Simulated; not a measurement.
# Polarisability and absorbance of two-dimensional Te2Mo, part 3 of 3

Aim: how much light one layer of Te2Mo absorbs, and at which energies.

DFT, PBE, plane-wave PAW, default files, scalar-relativistic, independent-particle optical response without local fields.

So far. Step 3 (Ground state and bands): There is a gap, 1.08 eV on the path, so no carriers' term is needed.

### Step 5. Static response with local fields

A static field by perturbation theory: the induced potential is included, and the Born charges come with it.

This step: DFT, PBE, plane-wave PAW, default files, scalar-relativistic, static field response by perturbation theory with local fields.

input.yaml

```yaml
crystal:
  lattice:
    - [3.5550930992, 0.0, 0.0]
    - [5.3326396489, 3.0788009368, 0.0]
    - [0.0, 0.0, 18.62]
  atoms:
    - { symbol: Te, position: [0.0, 0.0, 0.5971056178] }
    - { symbol: Te, position: [0.0, 0.0, 0.4028943822] }
    - { symbol: Mo, position: [0.0, 0.6666666667, 0.5] }
  periodic: [true, true, false]
kpoints:
  mp_grid: { grid: [15, 15, 1] }
scf:
  occupations: { method: fixed }
hamiltonian:
  xc: pbe
  pseudopotentials: { kind: paw }
dielectric: {}
```

Run with:

```
> dft run input.yaml --threads 4 --pin off --max-ram 8192MiB --backend cpu --events-out ev --progress --plain --runs-dir out
```

Numbers of over 12 decimals in the logs are rounded to 6 here.

The log of the run:

```text
[...]
Warning: crystal.symmetry: narrowed to the stabiliser of the run's FFT grids — unitary ops 12 → 6. A dielectric: run reduces its k-points by its symmetry operations and, unless it solves one direction alone, fills in the field directions that it does not solve by them, which is exact only for operations that map its FFT grids onto themselves: under any other, a row that it fills in would bear another direction's share of the grids' error, or an atom's Born charges a like atom's. Excluded: 6 operations. The run can therefore solve more perturbations, solve them on more k-points, or both, and cost more. [rest of the remark cut]
[...]
Crystal: 3 atoms, lattice volume = 339.663 Å³
Basis set: ecut = 420 eV, 6541 PW (Γ), exchange–correlation on 48×144×432 points (8 copies of the dense FFT grid, shifted against one another)
Bands: 28, of which v1, the nominal top of the filled ones, is band 23 counted from 1 (22 counted from 0)
Symmetry: 12 space group operations
k-points: 64 of 225 (irreducible under 2 space group operations, time reversal used)
[...]
SCF iter   1: F=—  HF=-18916.721866 eV  |F-HF|=—  |Δ(HF+E_count)|=         —  Δρ=2.25e-3  dr2=6.06e-3  ethr=1.77e-3  ⟨swp⟩=8.1  Hψ=9013  notcnv=0  defer=185
[...]
SCF iter   9: F=-18916.729448 eV  HF=-18916.729448 eV  |F-HF|=7.57e-10  |Δ(HF+E_count)|=   3.30e-9  Δρ=9.31e-8  dr2=3.33e-11  ethr=1.00e-12  ⟨swp⟩=21.4  Hψ=12342  notcnv=0
SCF 1 converged in 9 iterations: F = -18916.729448 eV  dr2 = 3.33e-11
[...]
DFPT response loops at Γ: preconditioner auto → none (the input reference at scf.mixing.eps_inf says where Resta's filter doesn't serve); β = 0.50; Broyden in place of MSR1
── the response to a field inside a basis, on 22×16×1 k-points: an SCF that follows is theirs, and a resumed run solves both again ──
Bands: 24, of which v1, the nominal top of the filled ones, is band 23 counted from 1 (22 counted from 0)
k-points: 176
[...]
Eigensolver: Dense (176 Hₖ)
SCF iter   1: F=—  HF=-18916.716848 eV  |F-HF|=—  |Δ(HF+E_count)|=         —  Δρ=7.05e-5  dr2=3.66e-6  ethr=1.00e-1
[...]
SCF iter   5: F=-18916.716854 eV  HF=-18916.716854 eV  |F-HF|=6.62e-10  |Δ(HF+E_count)|=   5.76e-9  Δρ=1.01e-6  dr2=3.09e-9  ethr=2.65e-10
SCF 1 converged in 5 iterations: F = -18916.716854 eV  dr2 = 3.09e-9
[...]
SCF converged after 9 iterations
Free energy (F): -18916.729448 eV
[...]
Internal energy: -18916.729448 eV  (E = F + TS)
E sigma→0 (E₀):  -18916.729448 eV
Fermi energy:    -4.868889 eV
[...]
--- Band table (eV; the first three rows and the last of 64) ---
  k-point 0: bands = [... 19 lower, -6.5059, -5.7399, -5.7399, -5.3197, -1.8302 (-1.8302°), -1.8302 (-1.8302°), -1.5602, -1.5602, ... 1 higher]
  k-point 1: bands = [... 19 lower, -6.4564, -5.8217, -5.6740, -5.3245, -2.0964, -1.9370, -1.7765 (-1.7765°), -1.6927, ... 1 higher]
  k-point 2: bands = [... 19 lower, -6.3133, -6.0363, -5.6340, -5.3623, -2.6165, -2.5630, -2.0257, -1.6456, ... 1 higher]
  k-point 63: bands = [... 19 lower, -7.6268, -7.1297, -6.1664, -5.2371, -3.4553, -3.1952, -2.7352, -1.3327, ... 1 higher]
  ° read free of the cell's end (the report's vacuum.weakly_bound_levels)
--- Dielectric response (ions clamped): 3 representative field directions + reference, inside a basis on a mesh of 352 k-points (Σ response iterations 15) ---
  ε∞ (high-frequency dielectric tensor):
        5.230559     0.000000     0.000000
        0.000000     5.230559     0.000000
        0.000000     0.000000     1.202866
  α∞ (the layer's polarisability for a field applied outside it; Å, Gaussian; ε∞ is over the cell's 31.032 Å):
       10.447290     0.000000     0.000000
        0.000000    10.447290     0.000000
        0.000000     0.000000     0.500973
  Born effective charges Z* (e; rows j = field, columns β = displacement):
    site 0:
         1.59756    0.00000   -0.00000
         0.00000    1.59756    0.00000
        -0.00000    0.00000    0.07561
    site 1:
         1.59756    0.00000    0.00000
         0.00000    1.59756    0.00000
         0.00000   -0.00000    0.07561
    site 2:
        -3.19512   -0.00000    0.00000
        -0.00000   -3.19512    0.00000
        -0.00000    0.00000   -0.15121
  Z* charge neutrality: 2.118e-3 e pre-enforcement
  solved inside a basis spanned on kpoints, on 22×16×1 k-points transformed towards the longest dipole: ε∞ is read to err by 1.9e-2, Z* by 1.7e-2 e (field_mesh: kpoints solves on kpoints); Z* is corrected for what the basis lacks
```

Elapsed: 2.9 min, on 4 threads of Arm Neoverse V2, shared host; peak memory 3 GiB; 11 min of CPU time.

Read-outs, printed or worked out from the files:

```
static polarisability along x : 10.45 Å
```

Polarisability per area with local fields (Å):

```
10.45  0.00  0.00
 0.00 10.45  0.00
 0.00  0.00  0.50
```

Diagonal elements. Born, by row:

| atom | Z*xx (e) | Z*yy (e) | Z*zz (e) |
| --- | --- | --- | --- |
| Te1 | 1.598 | 1.598 | 0.076 |
| Te2 | 1.598 | 1.598 | 0.076 |
| Mo3 | -3.195 | -3.195 | -0.151 |

The principal values of the polarisability per area with local fields are 0.50, 10.45 and 10.45 Å.

### Step 6. Outcome

```json
{"gap on the path": "1.08 eV", "least direct gap on the path": "1.08 eV", "static polarisability along x": "11.0 Å", "onset (0.5 % absorbance, or the direct gap if higher)": "1.08 eV", "strongest absorbance peak": "4.88 eV", "peak absorbance": "23.0 %", "static polarisability along x (static response with local fields)": "10.4 Å"}
```

At this level (PBE, independent particles) the Te2Mo sheet has a static in-plane polarisability of 10.99 Å (10.45 Å with local fields) and absorbs 10.5 % of green light at normal incidence. The gap on the path is direct, 1.08 eV. Lines 0.15 eV wide carry a tail of absorption under the direct gap, past the threshold already at 0.96 eV. In the base run the highest peak of the absorbance is 23.0 % of normally incident light, at 4.88 eV (E ∥ x, up to 20 eV). With local fields and the functional's kernel the static response is 10.4 against 11.0 for independent particles (-5 %). In the base spectrum excitons and phonon-assisted transitions are missing, and so are local fields; PBE gaps are as a rule too small, which pulls the onset down and the polarisability up. In the base run ε includes the program's bounded estimate of what the bands above those summed add. Spin-orbit coupling is left out although heavy atoms are present. In the base run the cell is 18.6 Å high, and the in-plane polarisability is (ε − 1) times that height over 4π; a run in another cell uses its own height. Besides steps told in other documents, this task had 1 step that the program refused or didn't finish; those not told in a step above aren't shown.

[Logs are printed without paths, hosts, clocks, repeated set-up lines and the standing remarks that a program may print on its own settings, such as how far it seeks lower states.]

[Hosts, paths, dates, database ids (printed as entryN), source tags and the programs' standing remarks are cut or masked in the printed files.]
